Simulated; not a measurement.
# Monolayer H-WS2: surface electronic structure, part 3 of 4

How far below the vacuum do the levels of monolayer H-WS2 lie, and where along the normal do they sit?

What experiments report for this system:
- Spin–orbit splitting, valence band splitting at K: 0.42 eV (k-resolved PEEM (microARPES), EDC fits; transferred single layer on hBN flake, annealed in UHV). “Imaging microscopic electronic contrasts at the interface of single-layer WS2 with oxide and boron nitride substrates”, 2019, arxiv:1903.10400.
- Band energy, valence band maximum at K above the local valence band maximum at Gamma: 0.2 eV (k-resolved PEEM (microARPES), EDC fits; transferred single layer; same offset found on SiO2, TiO2 and hBN; one value quoted for all three substrates (hBN, SiO2, TiO2); bands strongly broadened on the oxides). “Imaging microscopic electronic contrasts at the interface of single-layer WS2 with oxide and boron nitride substrates”, 2019, arxiv:1903.10400.
- Spin–orbit splitting, valence band splitting at K (approximate): 430 meV (ARPES; single layer exfoliated in UHV onto Au(111); Monolayer flake on Au(111), not freestanding; splitting read approximately from the ARPES spectra; measurement temperature not shown). “In Situ Exfoliation Method of Large‐Area 2D Materials”, 2023, pmc:10401183.

DFT, r2SCAN, plane-wave PAW, default files, scalar-relativistic (the session's first sound run).

So far, gap on the k-mesh (eV): step 2 (the crystal that the slab is cut from) 1.43; step 3 (relaxation) 1.87; step 4 (bands by layer) 1.87.

**5. With spin–orbit coupling**

This step: DFT, r2SCAN, plane-wave PAW, default files, with spin-orbit coupling.

Spin–orbit coupling splits and shifts levels of heavy atoms, so the bands are solved again with spinors.

Input file input.yaml:

```yaml
crystal:
  lattice:
    - [3.1829541698, 0.0, 0.0]
    - [-1.5914770849, 2.7565191702, 0.0]
    - [0.0, 0.0, 18.1191469069]
  atoms:
    - { symbol: S, position: [0.3333333331, 0.6666666669, 0.5859391334] }
    - { symbol: W, position: [-2.0e-10, 2.0e-10, 0.499995457] }
    - { symbol: S, position: [0.3333333331, 0.6666666669, 0.4140517806] }
kpoints:
  mp_grid: { grid: [12, 12, 1] }
  band_path:
    path:
      - [0.3333333333333, 0.3333333333333, 0.0]
      - [0.0, 0.0, 0.0]
      - [0.5, 0.0, 0.0]
      - [0.3333333333333, 0.3333333333333, 0.0]
    npoints: 20
scf:
  occupations: { method: fermi_dirac, width: 0.02 }
  n_extra_bands: 16
hamiltonian:
  xc: r2scan
  pseudopotentials: { kind: paw_fr }
output:
  forces: true
  write_potential: true
  volumetric_format: []
  fatbands: true
magnetization:
  noncollinear: true
  spin_orbit: true
```

Launch:

```
> dft run input.yaml --threads 2 --pin off --max-ram 4096MiB --backend cpu --events-out ev --progress --plain --runs-dir out
```

Numbers of over 12 decimals in the logs are rounded to 6 here.

The log of the run:

```text
[...]
non-collinear run that drives no moment, with spin-orbit: no starting moment large enough to seed its density (crystal.atoms[].spin), no starting occupations that ask for one, no magnetisation constraint and no magnetic field, so the semilocal B_xc is pinned to zero
Crystal: 3 atoms, lattice volume = 158.975 Å³
Basis set: ecut = 500 eV, 4057 PW (Γ), exchange–correlation on 96×96×540 points (64 copies of the dense FFT grid, shifted against one another)
Bands: 42, of which v1, the nominal top of the filled ones, is band 26 counted from 1 (25 counted from 0)
Symmetry: 12 space group operations + 12 with time reversal
[...]
k-points: 19 of 144 (time reversal used)
Projection manifold: j_resolved (fully-relativistic pseudo-atomic orbitals)
[...]
SCF iter   1: F=—  HF=-12186.830957 eV  |F-HF|=—  |Δ(HF+E_count)|=         —  Δρ=2.62e-2  dr2=1.11e0  dr2_τ=2.02e-2  dr2_m=0.00e0 (ungated)  ethr=3.10e-3  |M|=0.00e0 ∫|m|=0.00e0 μB  |m|>n=0.0e0 m-floor=0.0e0 τ_xc=0.0e0  β_m=0.30  ⟨swp⟩=12.2  Hψ=5720  notcnv=0  defer=51
[...]
SCF iter   9: F=-12186.765639 eV  HF=-12186.765639 eV  |F-HF|=1.60e-10  |Δ(HF+E_count)|=   1.65e-8  Δρ=7.67e-7  dr2=4.48e-10  dr2_τ=6.75e-11  dr2_m=0.00e0 (ungated)  ethr=1.78e-10  |M|=0.00e0 ∫|m|=0.00e0 μB  |m|>n=0.0e0 m-floor=0.0e0 τ_xc=0.0e0  ⟨swp⟩=9.8  Hψ=5196  notcnv=0
SCF 1 converged in 9 iterations: F = -12186.765639 eV  dr2 = 4.48e-10
[...]
SCF converged after 9 iterations
Magnetization: |M| = 0.0000 μB,  M = (+0.0000, +0.0000, +0.0000) μB
Absolute magnetization: 0.0000 μB (∫|m|)
  site 0: m = (+0.0000, +0.0000, +0.0000) μB, |m| = 0.0000 μB  (R = 0.99 Å)
  site 1: m = (+0.0000, +0.0000, +0.0000) μB, |m| = 0.0000 μB  (R = 0.99 Å)
  site 2: m = (+0.0000, +0.0000, +0.0000) μB, |m| = 0.0000 μB  (R = 0.99 Å)
Free energy (F): -12186.765639 eV
[...]
Internal energy: -12186.765639 eV  (E = F + TS)
E sigma→0 (E₀):  -12186.765639 eV
Fermi energy:    0.754151 eV
[...]
--- Forces (eV/Å), atoms counted from 1 ---
  atom   1  S      0.00000000    -0.00000000     0.02157864
  atom   2  W      0.00000000     0.00000000     0.00000000
  atom   3  S      0.00000000    -0.00000000    -0.02157864
  max |Σ_I F_I| component: 2.31e-18 eV/Å
--- Band table (eV; the first three rows and the last of 19) ---
  k-point 0: bands = [... 22 lower, -1.9594, -1.9594, -0.2326, -0.2326, 2.7201, 2.7201, 2.7522, 2.7522, ... 12 higher]
  k-point 1: bands = [... 22 lower, -1.8080, -1.8080, -0.3050, -0.3050, 2.5713, 2.5713, 2.7676, 2.7676, ... 12 higher]
  k-point 2: bands = [... 22 lower, -1.7761, -1.7761, -0.6022, -0.6022, 2.2375, 2.2375, 2.6636, 2.6636, ... 12 higher]
  k-point 18: bands = [... 22 lower, -2.8087, -2.7390, -0.5124, -0.0682, 1.5812, 1.6076, 3.3157, 3.3301, ... 12 higher]
```

Wall time 2.7 min (2 threads of Arm Neoverse V1, shared host); peak memory 1.1 GiB.

Numbers from this step:

| Quantity | Value |
| --- | --- |
| free energy | -12186.7656 eV |
| Fermi energy | 0.7542 eV |
| gap on the k-mesh | 1.649 eV |
| gap on the path | 1.649 eV |
| least direct gap on the path | 1.649 eV |
| valence top on path | 0 eV |
| ionisation potential, upper face | 5.715 eV |
| upper vacuum level less the lowest empty level (Kohn–Sham affinity) | 4.066 eV |
| ionisation potential, lower face | 5.715 eV |

The electronic bands at the labelled points (eV, zero at the valence-band maximum; v1 is the highest filled band, c1 the lowest empty one):

```
  point     v4     v3     v2     v1    c1    c2    c3    c4
      K  -2.74  -2.67  -0.44   0.00  1.65  1.68  3.38  3.40
halfway  -1.70  -1.64  -1.21  -0.99  1.86  2.15  2.70  2.76
      Γ  -1.89  -1.89  -0.16  -0.16  2.79  2.79  2.82  2.82
halfway  -1.94  -1.94  -1.05  -1.05  2.23  2.23  2.58  2.58
      M  -1.69  -1.69  -1.14  -1.14  2.69  2.69  3.29  3.29
halfway  -2.46  -2.46  -0.87  -0.52  2.31  2.52  3.26  3.75
      K  -2.74  -2.67  -0.44   0.00  1.65  1.68  3.38  3.40
```

The two runs compared:

```
                                                                quantity  this run  base run  difference
                                   ionisation potential, upper face (eV)     5.715    5.9058      -0.191
upper vacuum level less the lowest empty level (Kohn–Sham affinity) (eV)    4.0656    4.0359      0.0297
                                                  gap on the k-mesh (eV)    1.6495    1.8699      -0.220
```

One result that differs is the gap on the k-mesh, 1.65 eV against 1.87 eV.

**6. Core holes**

This step: DFT, r2SCAN, plane-wave PAW, default files, scalar-relativistic.

System of this step: WS2. The cell holds 12 atoms: 8 S and 4 W. Its edges and angles: a = 6.366 Å, b = 6.366 Å, c = 18.119 Å, α = 90.0°, β = 90.0°, γ = 120.0°. It derives from WS2. How the cell was made: sheets cut from a layered crystal; 1 sheet. Regions: L1, 4 atoms (4 S); L2, 4 atoms (4 W); L3, 4 atoms (4 S). Vacuum lies along c.

One site of each element is chosen, so the run gives levels and no shifts between sites. Each chosen atom gets a core hole in a self-consistent pass of its own, in a cell repeated 2×2×1 to part the hole from its images.

Input file input.yaml:

```yaml
crystal:
  lattice:
    - [6.3659083397, 0.0, 0.0]
    - [-3.1829541698, 5.5130383403, 0.0]
    - [0.0, 0.0, 18.1191469069]
  atoms:
    - { symbol: S, position: [0.1666666666, 0.3333333334, 0.5859391334] }
    - { symbol: S, position: [0.1666666666, 0.8333333334, 0.5859391334] }
    - { symbol: S, position: [0.6666666666, 0.3333333334, 0.5859391334] }
    - { symbol: S, position: [0.6666666666, 0.8333333334, 0.5859391334] }
    - { symbol: W, position: [-1.0e-10, 1.0e-10, 0.499995457] }
    - { symbol: W, position: [-1.0e-10, 0.5000000001, 0.499995457] }
    - { symbol: W, position: [0.4999999999, 1.0e-10, 0.499995457] }
    - { symbol: W, position: [0.4999999999, 0.5000000001, 0.499995457] }
    - { symbol: S, position: [0.1666666666, 0.3333333334, 0.4140517806] }
    - { symbol: S, position: [0.1666666666, 0.8333333334, 0.4140517806] }
    - { symbol: S, position: [0.6666666666, 0.3333333334, 0.4140517806] }
    - { symbol: S, position: [0.6666666666, 0.8333333334, 0.4140517806] }
kpoints:
  mp_grid: { grid: [6, 6, 1] }
scf:
  occupations: { method: fermi_dirac, width: 0.02 }
  n_extra_bands: 8
hamiltonian:
  xc: r2scan
  pseudopotentials: { kind: paw }
output:
  forces: true
  write_potential: true
  volumetric_format: []
  core_levels:
    shells: { W: "4f", S: "2p" }
    counted_from: conduction_bottom
    add_spin: false
```

The log of the run:

```text
[...]
Crystal: 12 atoms, lattice volume = 635.900 Å³
Basis set: ecut = 500 eV, 16189 PW (Γ), exchange–correlation on 192×192×540 points (64 copies of the dense FFT grid, shifted against one another)
Bands: 60, of which v1, the nominal top of the filled ones, is band 52 counted from 1 (51 counted from 0)
Symmetry: 48 space group operations
[...]
k-points: 7 of 36 (time reversal used)
[...]
SCF iter   1: F=—  HF=-48846.168682 eV  |F-HF|=—  |Δ(HF+E_count)|=         —  Δρ=4.81e-3  dr2=1.47e-1  dr2_τ=3.42e-1  ethr=1.77e-3  ⟨swp⟩=8.9  Hψ=1990  notcnv=0
[...]
SCF iter   7: F=-48846.454726 eV  HF=-48846.454726 eV  |F-HF|=1.22e-7  |Δ(HF+E_count)|=   9.50e-6  Δρ=3.26e-6  dr2=9.69e-8  dr2_τ=3.18e-9  ethr=9.62e-11  ⟨swp⟩=18.0  Hψ=4519  notcnv=0
SCF 1 converged in 7 iterations: F = -48846.454726 eV  dr2 = 9.69e-8
[...]
── core hole 1/2: 2p of S 0 ──
── 2p of S 0: 165.397 eV over the cell without the hole, in 10 iterations ──
── core hole 2/2: 4f of W 4 ──
── 4f of W 4: 34.572 eV over the cell without the hole, in 10 iterations ──
SCF converged after 7 iterations
Free energy (F): -48846.454726 eV
[...]
Internal energy: -48846.454726 eV  (E = F + TS)
E sigma→0 (E₀):  -48846.454726 eV
Fermi energy:    0.672132 eV
[...]
--- Forces (eV/Å), atoms counted from 1 ---
  atom   1  S     -0.00000000    -0.00000000     0.02668712
  atom   2  S     -0.00000000    -0.00000000     0.02668712
  atom   3  S      0.00000000    -0.00000000     0.02668712
  atom   4  S      0.00000000    -0.00000000     0.02668712
  atom   5  W     -0.00000000     0.00000000     0.00000000
  atom   6  W     -0.00000000     0.00000000    -0.00000000
  atom   7  W     -0.00000000     0.00000000     0.00000000
  atom   8  W     -0.00000000     0.00000000     0.00000000
  atom   9  S      0.00000000    -0.00000000    -0.02668712
  atom  10  S     -0.00000000    -0.00000000    -0.02668712
  atom  11  S      0.00000000    -0.00000000    -0.02668712
  atom  12  S     -0.00000000    -0.00000000    -0.02668712
  max |Σ_I F_I| component: 1.56e-16 eV/Å
--- Band table (eV; the first three rows and the last of 7) ---
  k-point 0: bands = [... 48 lower, -1.2480, -1.2480, -1.2480, -0.2595, 2.7111, 2.7111, 2.7111, 2.7981, ... 4 higher]
  k-point 1: bands = [... 48 lower, -1.4116, -1.0481, -1.0481, -0.3287, 2.6035, 2.6299, 2.6299, 2.6988, ... 4 higher]
  k-point 2: bands = [... 48 lower, -1.5090, -0.9452, -0.9452, -0.6214, 2.3093, 2.4142, 2.4142, 2.4394, ... 4 higher]
  k-point 6: bands = [... 48 lower, -1.1795, -1.1795, -1.1795, -0.3016, 1.6104, 1.9460, 1.9460, 1.9460, ... 4 higher]
--- Core levels from the conduction bottom, as differences alone (as output.core_levels.counted_from types it; a hole's nearest image at 6.4 Å) ---
  the holes have no spin, as output.core_levels.add_spin types it
  atom         alike  shell      binding/eV   shift/eV difference/eV images/eV   SCF
  S 0              8     2p               –     +0.000       165.397         –    10
  W 4              4     4f               –     +0.000        34.572         –    10
  the dataset of S with a 2p hole: scattering error 0.001 eV (0.001 eV in the local channel); free atom: scalar-relativistic, large and small components
  the two lines of S's 2p: 2p1/2 +0.804 eV and 2p3/2 -0.402 eV off its levels, 1 : 2 in strength
  the dataset of W with a 4f hole: scattering error 0.074 eV; outside its bounds: its channels together can move a line by 0.076 eV; free atom: scalar-relativistic, large and small components
  the two lines of W's 4f: 4f5/2 +1.218 eV and 4f7/2 -0.914 eV off its levels, 3 : 4 in strength
```

Wall time 2.2 min (2 threads); peak memory 1.9 GiB; 4.4 min of CPU time.

Numbers from this step:

* free energy: -48846.4547 eV
* Fermi energy: 0.6721 eV
* symmetry operations: 48
* gap on the k-mesh: 1.870 eV
* ionisation potential, upper face: 5.906 eV
* upper vacuum level less the lowest empty level (Kohn–Sham affinity): 4.036 eV
* ionisation potential, lower face: 5.906 eV

Levels are total-energy differences with one electron taken from the core. The electron stays in the lowest empty state, so these are excitation energies, not binding energies. The hole's nearest image is 6.4 Å away, and the holes carry no spin, so absolute levels are rough.

```
atom   region  shell  level (eV)  shift (eV)     j lines (eV)                 doubts
  S1  layer 1     2p      165.40           -  166.20 / 164.99                      -
  W5  layer 2     4f       34.57           -    35.79 / 33.66  dataset error 0.07 eV
```

Levels of p, d and f shells are means over their two j lines, weighted by degeneracy; the splitting comes from the atom's own solve. 

**7. Constant-energy maps**

System of this step: WS2. The cell holds 3 atoms: 2 S and 1 W. Cell: a = 3.183 Å, b = 3.183 Å, c = 18.119 Å, α = 90.0°, β = 90.0°, γ = 120.0°. It derives from WS2. How the cell was made: sheets cut from a layered crystal; 1 sheet. Regions: L1, 1 atom (1 S); L2, 1 atom (1 W); L3, 1 atom (1 S). Vacuum lies along c.

Analysers record intensity over the zone at fixed energy, so the same weights are taken on a square grid of wave vectors.

Input file input.yaml:

```yaml
crystal:
  lattice:
    - [3.1829541698, 0.0, 0.0]
    - [-1.5914770849, 2.7565191702, 0.0]
    - [0.0, 0.0, 18.1191469069]
  atoms:
    - { symbol: S, position: [0.3333333331, 0.6666666669, 0.5859391334] }
    - { symbol: W, position: [-2.0e-10, 2.0e-10, 0.499995457] }
    - { symbol: S, position: [0.3333333331, 0.6666666669, 0.4140517806] }
kpoints:
  mp_grid: { grid: [12, 12, 1] }
scf:
  occupations: { method: fermi_dirac, width: 0.02 }
  n_extra_bands: 8
hamiltonian:
  xc: r2scan
  pseudopotentials: { kind: paw }
output:
  forces: true
  write_potential: true
  volumetric_format: []
  eigenstates:
    kpoints:
      - [0.2841984, -0.2620016, 0.0]
      - [0.3736736, -0.3067392, 0.0]
      - [0.4631488, -0.3514768, 0.0]
      - [-0.447376, -0.3962144, 0.0]
      - [-0.3579008, -0.440952, 0.0]
      - [-0.2684256, -0.4856896, 0.0]
      # [... 73 more points ...]
      - [-0.0894752, 0.0447376, 0.0]
      - [0.0, 0.0, 0.0]
    e_range: [-3.0, 1.5]
    unfold:
      supercell_matrix: [[1, 0, 0], [0, 1, 0], [0, 0, 1]]
      layers:
        axis: 3
        edges: [0.193166, 0.435442, 0.456957, 0.543043, 0.564558, 0.806834]
```

The log of the run:

```text
[...]
Crystal: 3 atoms, lattice volume = 158.975 Å³
Basis set: ecut = 500 eV, 4057 PW (Γ), exchange–correlation on 96×96×540 points (64 copies of the dense FFT grid, shifted against one another)
Bands: 21, of which v1, the nominal top of the filled ones, is band 13 counted from 1 (12 counted from 0)
Symmetry: 12 space group operations
[...]
k-points: 19 of 144 (time reversal used)
[...]
SCF iter   1: F=—  HF=-12211.542095 eV  |F-HF|=—  |Δ(HF+E_count)|=         —  Δρ=4.82e-3  dr2=3.58e-2  dr2_τ=8.54e-2  ethr=1.77e-3  ⟨swp⟩=9.5  Hψ=2843  notcnv=0  defer=1
[...]
SCF iter   7: F=-12211.613682 eV  HF=-12211.613681 eV  |F-HF|=2.84e-8  |Δ(HF+E_count)|=   2.43e-6  Δρ=4.31e-6  dr2=2.25e-8  dr2_τ=2.38e-9  ethr=3.85e-10  ⟨swp⟩=21.7  Hψ=4006  notcnv=0
SCF 1 converged in 7 iterations: F = -12211.613682 eV  dr2 = 2.25e-8
[...]
SCF converged after 7 iterations
Free energy (F): -12211.613682 eV
[...]
Internal energy: -12211.613682 eV  (E = F + TS)
E sigma→0 (E₀):  -12211.613682 eV
Fermi energy:    0.672437 eV
[...]
--- Forces (eV/Å), atoms counted from 1 ---
  atom   1  S      0.00000000    -0.00000000     0.02670133
  atom   2  W      0.00000000     0.00000000     0.00000000
  atom   3  S      0.00000000    -0.00000000    -0.02670133
  max |Σ_I F_I| component: 9.25e-18 eV/Å
--- Band table (eV; the first three rows and the last of 19) ---
  k-point 0: bands = [... 9 lower, -2.4807, -2.0689, -2.0689, -0.2592, 2.7984, 2.7984, 2.9630, 2.9630, ... 4 higher]
  k-point 1: bands = [... 9 lower, -2.9391, -2.2529, -1.8142, -0.3284, 2.6992, 2.7202, 2.8553, 3.0204, ... 4 higher]
  k-point 2: bands = [... 9 lower, -2.9253, -2.6843, -1.7709, -0.6211, 2.3096, 2.6212, 2.7708, 3.5340, ... 4 higher]
  k-point 18: bands = [... 9 lower, -4.3700, -3.6820, -2.7704, -0.3013, 1.6107, 3.3429, 4.0258, 5.6189, ... 4 higher]
```

It took 37 s on 2 threads; peak memory 0.68 GiB.

This step gave:

| Property | Result |
| --- | --- |
| free energy | -12211.6137 eV |
| Fermi energy | 0.6724 eV |
| symmetry operations | 12 |

A(k, E = -0.30 eV), top over kx and ky. Zero: valence-band maximum; centre [0, 0, 0]; axes [1, 0, 0], [0, 1, 0].

Ten even steps from '0' (0.008 eV⁻¹) to '9' (0.775 eV⁻¹):
```
00001000000010000
00010400000401000
00010300000301000
00001000000010000
00000000000000000
00000000000000000
00000004940000000
35000031113000053
00000091019000000
35000031113000053
00000004940000000
00000000000000000
00000000000000000
00001000000010000
00010300000301000
00010400000401000
00001000000010000
```
Columns: kx (Å⁻¹) from -1.41 to 1.41; rows upwards: ky (Å⁻¹) from -1.41 to 1.41.

A(k, E = -0.80 eV), top over kx and ky. Zero: valence-band maximum; centre [0, 0, 0]; axes [1, 0, 0], [0, 1, 0].

Values in eV⁻¹, 12 rows by 16 columns, each cell a mean:
```
0.240 0.116 0.416 0.038 0.029 0.166 0.323 0.152 0.152 0.323 0.166 0.029 0.038 0.416 0.116 0.240
0.629 0.169 0.442 0.018 0.007 0.019 0.242 0.323 0.323 0.242 0.019 0.007 0.018 0.442 0.169 0.629
0.151 0.100 0.384 0.103 0.092 0.185 0.264 0.105 0.105 0.264 0.185 0.092 0.103 0.384 0.100 0.151
0.085 0.125 0.189 0.250 0.237 0.219 0.260 0.334 0.334 0.260 0.219 0.237 0.250 0.189 0.125 0.085
0.206 0.111 0.164 0.118 0.057 0.133 0.195 0.187 0.187 0.195 0.133 0.057 0.118 0.164 0.111 0.206
0.012 0.013 0.101 0.322 0.223 0.350 0.037 0.025 0.025 0.037 0.350 0.223 0.322 0.101 0.013 0.012
0.012 0.013 0.101 0.322 0.223 0.350 0.037 0.025 0.025 0.037 0.350 0.223 0.322 0.101 0.013 0.012
0.206 0.111 0.164 0.118 0.057 0.133 0.195 0.187 0.187 0.195 0.133 0.057 0.118 0.164 0.111 0.206
0.085 0.125 0.189 0.250 0.237 0.219 0.260 0.334 0.334 0.260 0.219 0.237 0.250 0.189 0.125 0.085
0.151 0.100 0.384 0.103 0.092 0.185 0.264 0.105 0.105 0.264 0.185 0.092 0.103 0.384 0.100 0.151
0.629 0.169 0.442 0.018 0.007 0.019 0.242 0.323 0.323 0.242 0.019 0.007 0.018 0.442 0.169 0.629
0.240 0.116 0.416 0.038 0.029 0.166 0.323 0.152 0.152 0.323 0.166 0.029 0.038 0.416 0.116 0.240
```
Columns: kx (Å⁻¹) from -1.41 to 1.41; rows upwards: ky (Å⁻¹) from -1.41 to 1.41.

Levels are drawn here with a half width of 0.08 eV, so heights of A(k,E) don't compare between steps with other widths.

In the map at -0.30 eV the intensity peaks 0.35 Å⁻¹ from the map's centre (the map runs past the first zone), and 10 % of the points pass 30 % of that peak; the grid step of 0.18 Å⁻¹ is coarse against sharp contours.

(Continued in part 4 of 4.)

[Logs are printed without paths, hosts, clocks, repeated set-up lines and the standing remarks that a program may print on its own settings, such as how far it seeks lower states.]

[Hosts, paths, dates, database ids (printed as entryN), source tags and the programs' standing remarks are cut or masked in the printed files.]

[Maps of the electrostatic potential energy from the program leave out the sawtooth potential of an applied field or a dipole correction, so their vacuum need not be flat; work functions include it.]
